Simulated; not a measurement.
# NbC (Niobocarbide, Fm-3m): modes against biaxial strain in the (111) plane, part 2 of 2

Aim: how do the optical modes of NbC (Niobocarbide, Fm-3m) shift and split under this strain?

DFT LDA, scalar-relativistic, plane waves, PAW; PAW set soft_1.

So far, highest optical mode at the zone centre (no LO-TO term) (cm⁻¹): step 5 (modes at rest) 555.

## Step 6: A member of the series: biaxial strain of +4 % in the (111) plane

The cell takes a biaxial strain of +4 % in the (111) plane. The strained lengths are held, while the rest of the cell and the atoms relax.

Contents of input.yaml:

```yaml
crystal:
  lattice:
    - [-0.0907496754, 2.2112332354, 2.2112332354]
    - [2.2112332354, -0.0907496754, 2.2112332354]
    - [2.2112332354, 2.2112332354, -0.0907496754]
  atoms:
    - { symbol: C, position: [0.5, 0.5, 0.5] }
    - { symbol: Nb, position: [0.0, 0.0, 0.0] }
  conventional_axes: [[-1, 1, 0], [0, -1, 1], [1, 1, 1]]
kpoints:
  mp_grid: { grid: [16, 16, 16] }
hamiltonian:
  xc: lda
  pseudopotentials: { kind: paw, paw: { folder: soft_1 }, xc_functional: pbe }
scf:
  occupations: { method: methfessel_paxton, width: 0.2 }
output:
  forces: true
  stress: true
  eigenvalues: true
relax:
  adjacent_minimum: "off"
  f_tol: 0.001
  max_steps: 60
  cell: { stress_tol: 0.01, fix: [a, b, gamma] }
```

Started as:

```console
$ dft run input.yaml --threads 4 --pin off --max-ram 10240MiB --backend cpu --events-out ev --progress --plain --runs-dir out
```

Numbers of over 12 decimals in the logs are rounded to 6 here.

Log:

```text
[...]
Crystal: 2 atoms, lattice volume = 22.954 Å³
Basis set: ecut = 420 eV, 447 PW (Γ)
Bands: 13, of which v1, the nominal top of the filled ones, is band 9 counted from 1 (8 counted from 0)
Symmetry: 12 space group operations
[...]
k-points: 417 of 4096
[...]
k-point 416: bands = [... 5 lower, 10.6623, 12.7038, 12.7038, 20.4635, 20.4635, 21.8439, 23.5360, 27.1034, ... 4 higher]
--- Relaxed structure (5 steps of the walk, 4 accepted, 2 SCFs on fresh bases) ---
[...]
cell:  # Å, volume = 22.7919 Å³
    - [-0.100966, 2.201016, 2.201016]
    - [2.201016, -0.100966, 2.201016]
    - [2.201016, 2.201016, -0.100966]
  atoms:
    - { symbol: C, position: [0.500000, 0.500000, 0.500000] }
    - { symbol: Nb, position: [0, 0, 0] }
[key lines of the parts left out:]
SCF converged after 4 iterations
Free energy (F): -4686.740688 eV
Fermi energy:    18.094204 eV
P = ⅓ Tr σ = -14.7502 GPa (-147.502 kbar)
```

The job ended after 17 s (4 threads of Arm Neoverse V1, shared host; peak memory 0.45 GiB; 65 s of CPU time).

Step by step:

| step | energy less that of the first step (eV) | largest force component (eV/Å) | pressure (GPa) | volume (Å³) |
| --- | --- | --- | --- | --- |
| 1 | 0.0000 | 0.0000 | -16.65 | 22.95 |
| 2 | -0.0001 | 0.0000 | -12.67 | 22.62 |
| 3 | -0.0019 | 0.0000 | -14.78 | 22.79 |
| 4 | -0.0019 | 0.0000 | -14.75 | 22.79 |
| 5* | -0.0018 | 0.0000 | -14.76 | 22.79 |
| 6 | -0.0018 | 0.0000 | -14.75 | 22.79 |
| 7* | -0.0018 | 0.0000 | -14.75 | 22.79 |

Relaxation steps marked * repeat the geometry before them on a plane-wave basis chosen anew for their cell, so energy and pressure can jump there. Relaxation step 2 was tried and not accepted.

The run keeps the 12 symmetry operations that it works with, so distortions that break them were not tested.

| conventional cell, symmetrised | before | after | change |
| --- | --- | --- | --- |
| a (Å) | 3.255 | 3.255 | +0.0 % |
| b (Å) | 3.255 | 3.255 | +0.0 % |
| c (Å) | 7.503 | 7.450 | -0.7 % |
| volume (Å³/atom) | 11.48 | 11.40 | -0.7 % |

The relaxed structure:

```xyz
2
Lattice="-0.1010 2.2010 2.2010 2.2010 -0.1010 2.2010 2.2010 2.2010 -0.1010" Properties=species:S:1:pos:R:3 pbc="T T T"
C     2.1505    2.1505    2.1505
Nb    0.0000    0.0000    0.0000
```

Numbers from this step:

| Property | Result |
| --- | --- |
| pressure | -14.75 GPa |
| volume per atom | 11.40 Å³ |

The forces vanish by symmetry.

The cell shrank by 0.7 % in volume.

## Step 7: Zone-centre modes of the member: biaxial strain of +4 % in the (111) plane

The zone-centre modes follow for biaxial strain of +4 % in the (111) plane.

input.yaml, the sections that differ from step 6:

```yaml
crystal:
  lattice:
    - [-0.1009664303, 2.2010164805, 2.2010164805]
    - [2.2010164805, -0.1009664303, 2.2010164805]
    - [2.2010164805, 2.2010164805, -0.1009664303]
  atoms:
    - { symbol: C, position: [0.5, 0.5, 0.5] }
    - { symbol: Nb, position: [0.0, 0.0, 0.0] }
output:
  eigenvalues: true
phonons:
  method: dfpt
# kpoints, hamiltonian, scf: as in step 6
# relax: removed
```

Log:

```text
[...]
Crystal: 2 atoms, lattice volume = 22.792 Å³
Basis set: ecut = 420 eV, 447 PW (Γ), exchange–correlation on 48×48×48 points (8 copies of the dense FFT grid, shifted against one another)
Bands: 13, of which v1, the nominal top of the filled ones, is band 9 counted from 1 (8 counted from 0)
Symmetry: 12 space group operations
k-points: 1098 of 4096 (irreducible under 2 space group operations, time reversal used)
[...]
SCF iter   1: F=—  HF=-4688.965995 eV  |F-HF|=—  |Δ(HF+E_count)|=         —  Δρ=1.61e-1  dr2=8.80e0  ethr=3.10e-3  ⟨swp⟩=5.0  Hψ=153843  notcnv=0  defer=4
[...]
SCF iter   9: F=-4686.740689 eV  HF=-4686.740689 eV  |F-HF|=6.37e-12  |Δ(HF+E_count)|=  3.73e-11  S|Δr|=    0.00e0  Δρ=1.71e-7  dr2=7.90e-12  ethr=1.00e-12  ⟨swp⟩=10.6  Hψ=92849  notcnv=0
SCF 1 converged in 9 iterations: F = -4686.740689 eV  dr2 = 7.90e-12
[...]
SCF converged after 9 iterations
[...]
Free energy (F): -4686.740689 eV
[...]
Internal energy: -4686.740645 eV  (E = F + TS)
E sigma→0 (E₀):  -4686.740678 eV
Entropy (-TS):   -0.000043 eV (-0.022 meV/atom)
Fermi energy:    18.094203 eV
[...]
--- Band table (eV; the first three rows and the last of 1098) ---
  k-point 0: bands = [... 5 lower, 16.4723, 16.4723, 17.3743, 17.7706, 17.7706, 18.2137, 18.4941, 18.4941, ... 4 higher]
  k-point 1: bands = [... 5 lower, 16.1176, 16.3037, 17.0655, 17.2812, 17.6006, 18.0933, 19.3347, 19.4653, ... 4 higher]
  k-point 2: bands = [... 5 lower, 15.3237, 15.6405, 16.2530, 17.2428, 17.7131, 18.4896, 20.5745, 20.6627, ... 4 higher]
  k-point 1097: bands = [... 5 lower, 10.6623, 12.7038, 12.7038, 20.4635, 20.4635, 21.8439, 23.5360, 27.1034, ... 4 higher]
[...]
ASR residual: 1.524e-4 → 0.000e0 eV/Å²; symmetrization residual: 1.625e-6 eV/Å²
  ASR residual per site (eV/Å²): 8.19e-6 1.52e-4
  Γ frequencies (cm⁻¹): 0.00 0.00 0.00 489.35 489.35 502.15
[...]
```

Elapsed: 28 s, on 4 threads; peak memory 1.2 GiB.

Numbers from this step:

```yaml
sum_rule_residual_before_enforcement: 1.52e-4 eV/Å²
point_group: -3m
highest_optical_mode_at_the_zone_centre_no_lo_to_term: 502.1 cm⁻¹
lowest_optical_zone_centre_mode: 489.4 cm⁻¹
```

Patterns of degenerate modes are one choice out of their space. The modes at Γ (shares of kinetic energy by element, %):

| mode | frequency (cm⁻¹) | symmetry | C % | Nb % |
| --- | --- | --- | --- | --- |
| 1 | 0.0 | acoustic | 11 | 89 |
| 2 | 0.0 | acoustic | 11 | 89 |
| 3 | 0.0 | acoustic | 11 | 89 |
| 4 | 489.4 | Eu | 89 | 11 |
| 5 | 489.4 | Eu | 89 | 11 |
| 6 | 502.1 | A2u | 89 | 11 |

The lowest optical mode is real, 489 cm⁻¹, and the highest lies at 502.1 cm⁻¹.

For the highest optical mode at the zone centre (no LO-TO term), step 5 gave 555 cm⁻¹; this run, with strain 4 %, gives 502 cm⁻¹ (-9 %).

## Step 8: Relaxation of a member: biaxial strain of -4 % in the (111) plane

The cell takes a biaxial strain of -4 % in the (111) plane. The strained lengths are held, while the rest of the cell and the atoms relax.

input.yaml, the sections that differ from step 7:

```yaml
crystal:
  lattice:
    - [0.0921484749, 2.2170557773, 2.2170557773]
    - [2.2170557773, 0.0921484749, 2.2170557773]
    - [2.2170557773, 2.2170557773, 0.0921484749]
  atoms:
    - { symbol: C, position: [0.5, 0.5, 0.5] }
    - { symbol: Nb, position: [0.0, 0.0, 0.0] }
  conventional_axes: [[-1, 1, 0], [0, -1, 1], [1, 1, 1]]
output:
  forces: true
  stress: true
  eigenvalues: true
relax:
  adjacent_minimum: "off"
  f_tol: 0.001
  max_steps: 60
  cell: { stress_tol: 0.01, fix: [a, b, gamma] }
# kpoints, hamiltonian, scf: as in step 7
# phonons: removed
```

Log:

```text
[...]
Crystal: 2 atoms, lattice volume = 20.437 Å³
Basis set: ecut = 420 eV, 399 PW (Γ)
Bands: 13, of which v1, the nominal top of the filled ones, is band 9 counted from 1 (8 counted from 0)
Symmetry: 12 space group operations
[...]
k-points: 417 of 4096
[...]
k-point 416: bands = [... 5 lower, 12.2801, 15.2034, 15.2034, 22.3821, 22.3821, 23.7645, 26.7203, 29.5867, ... 4 higher]
--- Relaxed structure (5 steps of the walk, 5 accepted, 2 SCFs on fresh bases) ---
[...]
cell:  # Å, volume = 20.5960 Å³
    - [0.103875, 2.228783, 2.228783]
    - [2.228783, 0.103875, 2.228783]
    - [2.228783, 2.228783, 0.103875]
  atoms:
    - { symbol: C, position: [0.500000, 0.500000, 0.500000] }
    - { symbol: Nb, position: [0, 0, 0] }
[key lines of the parts left out:]
SCF converged after 4 iterations
Free energy (F): -4686.717100 eV
Fermi energy:    20.257822 eV
P = ⅓ Tr σ = 19.3809 GPa (193.809 kbar)
```

It took 16 s on 4 threads; peak memory 0.44 GiB; 59 s of CPU time.

Relaxation path:

| step | energy less that of the first step (eV) | largest force component (eV/Å) | pressure (GPa) | volume (Å³) |
| --- | --- | --- | --- | --- |
| 1 | 0.0000 | 0.0000 | 22.56 | 20.44 |
| 2 | -0.0014 | 0.0000 | 17.64 | 20.68 |
| 3 | -0.0023 | 0.0000 | 19.35 | 20.60 |
| 4 | -0.0023 | 0.0000 | 19.38 | 20.60 |
| 5* | -0.0025 | 0.0000 | 19.40 | 20.60 |
| 6 | -0.0025 | 0.0000 | 19.38 | 20.60 |
| 7* | -0.0025 | 0.0000 | 19.38 | 20.60 |

Relaxation steps marked * repeat the geometry before them on a plane-wave basis chosen anew for their cell, so energy and pressure can jump there.

Forces are held to the 12 operations that the run works with; a distortion that breaks them can't arise in this run.

| conventional cell, symmetrised | before | after | change |
| --- | --- | --- | --- |
| a (Å) | 3.005 | 3.005 | +0.0 % |
| b (Å) | 3.005 | 3.005 | +0.0 % |
| c (Å) | 7.840 | 7.901 | +0.8 % |
| volume (Å³/atom) | 10.22 | 10.30 | +0.8 % |

The relaxed structure:

```xyz
2
Lattice="0.1039 2.2288 2.2288 2.2288 0.1039 2.2288 2.2288 2.2288 0.1039" Properties=species:S:1:pos:R:3 pbc="T T T"
C     2.2807    2.2807    2.2807
Nb    0.0000    0.0000    0.0000
```

This step gave:

```yaml
pressure: 19.38 GPa
volume_per_atom: 10.30 Å³
```

The forces vanish by symmetry.

## Step 9: Zone-centre modes of the member: biaxial strain of -4 % in the (111) plane

The zone-centre modes follow for biaxial strain of -4 % in the (111) plane.

input.yaml, the sections that differ from step 8:

```yaml
crystal:
  lattice:
    - [0.1038754139, 2.2287827163, 2.2287827163]
    - [2.2287827163, 0.1038754139, 2.2287827163]
    - [2.2287827163, 2.2287827163, 0.1038754139]
  atoms:
    - { symbol: C, position: [0.5, 0.5, 0.5] }
    - { symbol: Nb, position: [0.0, 0.0, 0.0] }
output:
  eigenvalues: true
phonons:
  method: dfpt
# kpoints, hamiltonian, scf: as in step 8
# relax: removed
```

Log:

```text
[...]
Crystal: 2 atoms, lattice volume = 20.596 Å³
Basis set: ecut = 420 eV, 399 PW (Γ), exchange–correlation on 48×48×48 points (8 copies of the dense FFT grid, shifted against one another)
Bands: 13, of which v1, the nominal top of the filled ones, is band 9 counted from 1 (8 counted from 0)
Symmetry: 12 space group operations
k-points: 1098 of 4096 (irreducible under 2 space group operations, time reversal used)
[...]
k-point 2: bands = [... 5 lower, 17.3904, 17.5580, 18.1066, 19.0324, 19.6034, 20.7587, 23.1525, 23.2355, ... 4 higher]
  k-point 1097: bands = [... 5 lower, 12.2801, 15.2034, 15.2034, 22.3821, 22.3821, 23.7645, 26.7203, 29.5867, ... 4 higher]
[...]
ASR residual: 1.394e-4 → 0.000e0 eV/Å²; symmetrization residual: 2.909e-7 eV/Å²
  ASR residual per site (eV/Å²): 2.83e-5 1.39e-4
  Γ frequencies (cm⁻¹): 0.00 0.00 0.00 601.38 602.95 602.95
[...]
[key lines of the parts left out:]
SCF converged after 9 iterations
Free energy (F): -4686.717101 eV
Fermi energy:    20.257821 eV
```

It took 26 s on 4 threads; peak memory 1.1 GiB.

Numbers from this step:

* sum-rule residual before enforcement: 1.39e-4 eV/Å²
* highest optical mode at the zone centre (no LO-TO term): 603.0 cm⁻¹
* lowest optical zone-centre mode: 601.4 cm⁻¹

Patterns of degenerate modes are one choice out of their space. The modes at Γ (shares of kinetic energy by element, %):

| mode | frequency (cm⁻¹) | symmetry | C % | Nb % |
| --- | --- | --- | --- | --- |
| 1 | 0.0 | acoustic | 11 | 89 |
| 2 | 0.0 | acoustic | 11 | 89 |
| 3 | 0.0 | acoustic | 11 | 89 |
| 4 | 601.4 | A2u | 89 | 11 |
| 5 | 603.0 | Eu | 89 | 11 |
| 6 | 603.0 | Eu | 89 | 11 |

The lowest optical mode is real, 601 cm⁻¹, and the highest lies at 603.0 cm⁻¹.

Between step 5 and this run (strain -4 %) the value for the highest optical mode at the zone centre (no LO-TO term) moves from 555 cm⁻¹ to 603 cm⁻¹ (+9 %).

## Step 10: All members side by side

The members are set side by side, also those not shown above.

Stress is positive in compression; energies are extrapolated to zero smearing, and E0 is that at rest; the edges not held and the atoms are relaxed in each cell; all runs use 16×16×16 k points and Methfessel-Paxton smearing of 0.2 eV. State of the crystal along the series:

| strain (%) | in-plane stress (GPa) | free strain along [111] (%) | E - E0 (meV/atom) |
| --- | --- | --- | --- |
| -4 | 29.07 | 3.039 | 74.99 |
| -3 | 21.14 | 2.245 | 41.28 |
| -2 | 13.61 | 1.486 | 17.94 |
| -1 | 6.567 | 0.7392 | 4.394 |
| 0 | 0.007307 | 0 | 0 |
| 1 | -6.109 | -0.7282 | 4.181 |
| 2 | -11.81 | -1.447 | 16.39 |
| 3 | -17.16 | -2.15 | 36.15 |
| 4 | -22.12 | -2.842 | 63.04 |

Optical modes are counted from below at rest and tracked from member to member by their patterns, and modes that stay within 0.3 cm⁻¹ of each other stand once; labels, where given, are those at rest; the edges not held and the atoms are relaxed in each cell; all runs use 16×16×16 k points and Methfessel-Paxton smearing of 0.2 eV. Optical modes along the series:

| strain (%) | optical mode 1 T1u, doublet (cm⁻¹) | optical mode 2 T1u, singlet (cm⁻¹) |
| --- | --- | --- |
| -4 | 603 | 601.4 |
| -3 | 592.8 | 589 |
| -2 | 581 | 578 |
| -1 | 568.2 | 566.7 |
| 0 | 554.6 | 554.6 |
| 1 | 539.9 | 541.7 |
| 2 | 523.9 | 528.2 |
| 3 | 506.9 | 514.8 |
| 4 | 489.4 | 502.1 |

Value and slope at zero strain of a cubic (a lower polynomial where under five rows exist) through the rows within 2 % of rest. Slopes at rest:

| mode | frequency (cm⁻¹) | shift per percent of strain (cm⁻¹) | shift per GPa of compressive stress (cm⁻¹) |
| --- | --- | --- | --- |
| optical mode 1 T1u, doublet | 554.6 | -14.1 | 2.23 |
| optical mode 2 T1u, singlet | 554.5 | -12.54 | 1.98 |

## Step 11: Results

```
members                                                          : 9
highest optical mode at the zone centre (no LO-TO term), at rest : 554.6 cm⁻¹
biaxial modulus in the (111) plane                               : 633 GPa
optical mode 1 T1u, doublet, shift per percent                   : -14.10 cm⁻¹
optical mode 2 T1u, singlet, shift per percent                   : -12.54 cm⁻¹
```

What this shows: The stress changes by 6.33 GPa for each percent, a biaxial modulus of 633 GPa in the (111) plane. For each percent the free edge responds with -0.73 %. The strain lowers the symmetry: the level at 554.6 cm⁻¹ splits, into 603.0 and 601.4 cm⁻¹ at -4 %. The fastest shift in the table of slopes is -14.1 cm⁻¹ for each percent (optical mode 1 T1u, doublet), or 2.2 cm⁻¹ for each GPa of compressive stress. For small strain, the measured shift of a line that Raman or infrared light can see, divided by its slope, estimates the stress, if the state of stress is of this kind. These are harmonic frequencies at zero temperature: anharmonic shifts, linewidths and thermal expansion are left out. With no gap, or one that is small against the smearing, the frequencies hang on the k mesh and the smearing, most of all near Kohn anomalies. The runs are without spin polarisation, although the cell has an odd electron count. The PAW files were made for PBE; the program adapts parts of them to the functional of the run, but their partial waves stay those of PBE, an approximation that was not tested in this session. Only the zone centre was solved, so an instability at another wavevector cannot show here.

[Logs are printed without paths, hosts, clocks, repeated set-up lines and the standing remarks that a program may print on its own settings, such as how far it seeks lower states.]

[Hosts, paths, dates, database ids (printed as entryN), source tags and the programs' standing remarks are cut or masked in the printed files.]
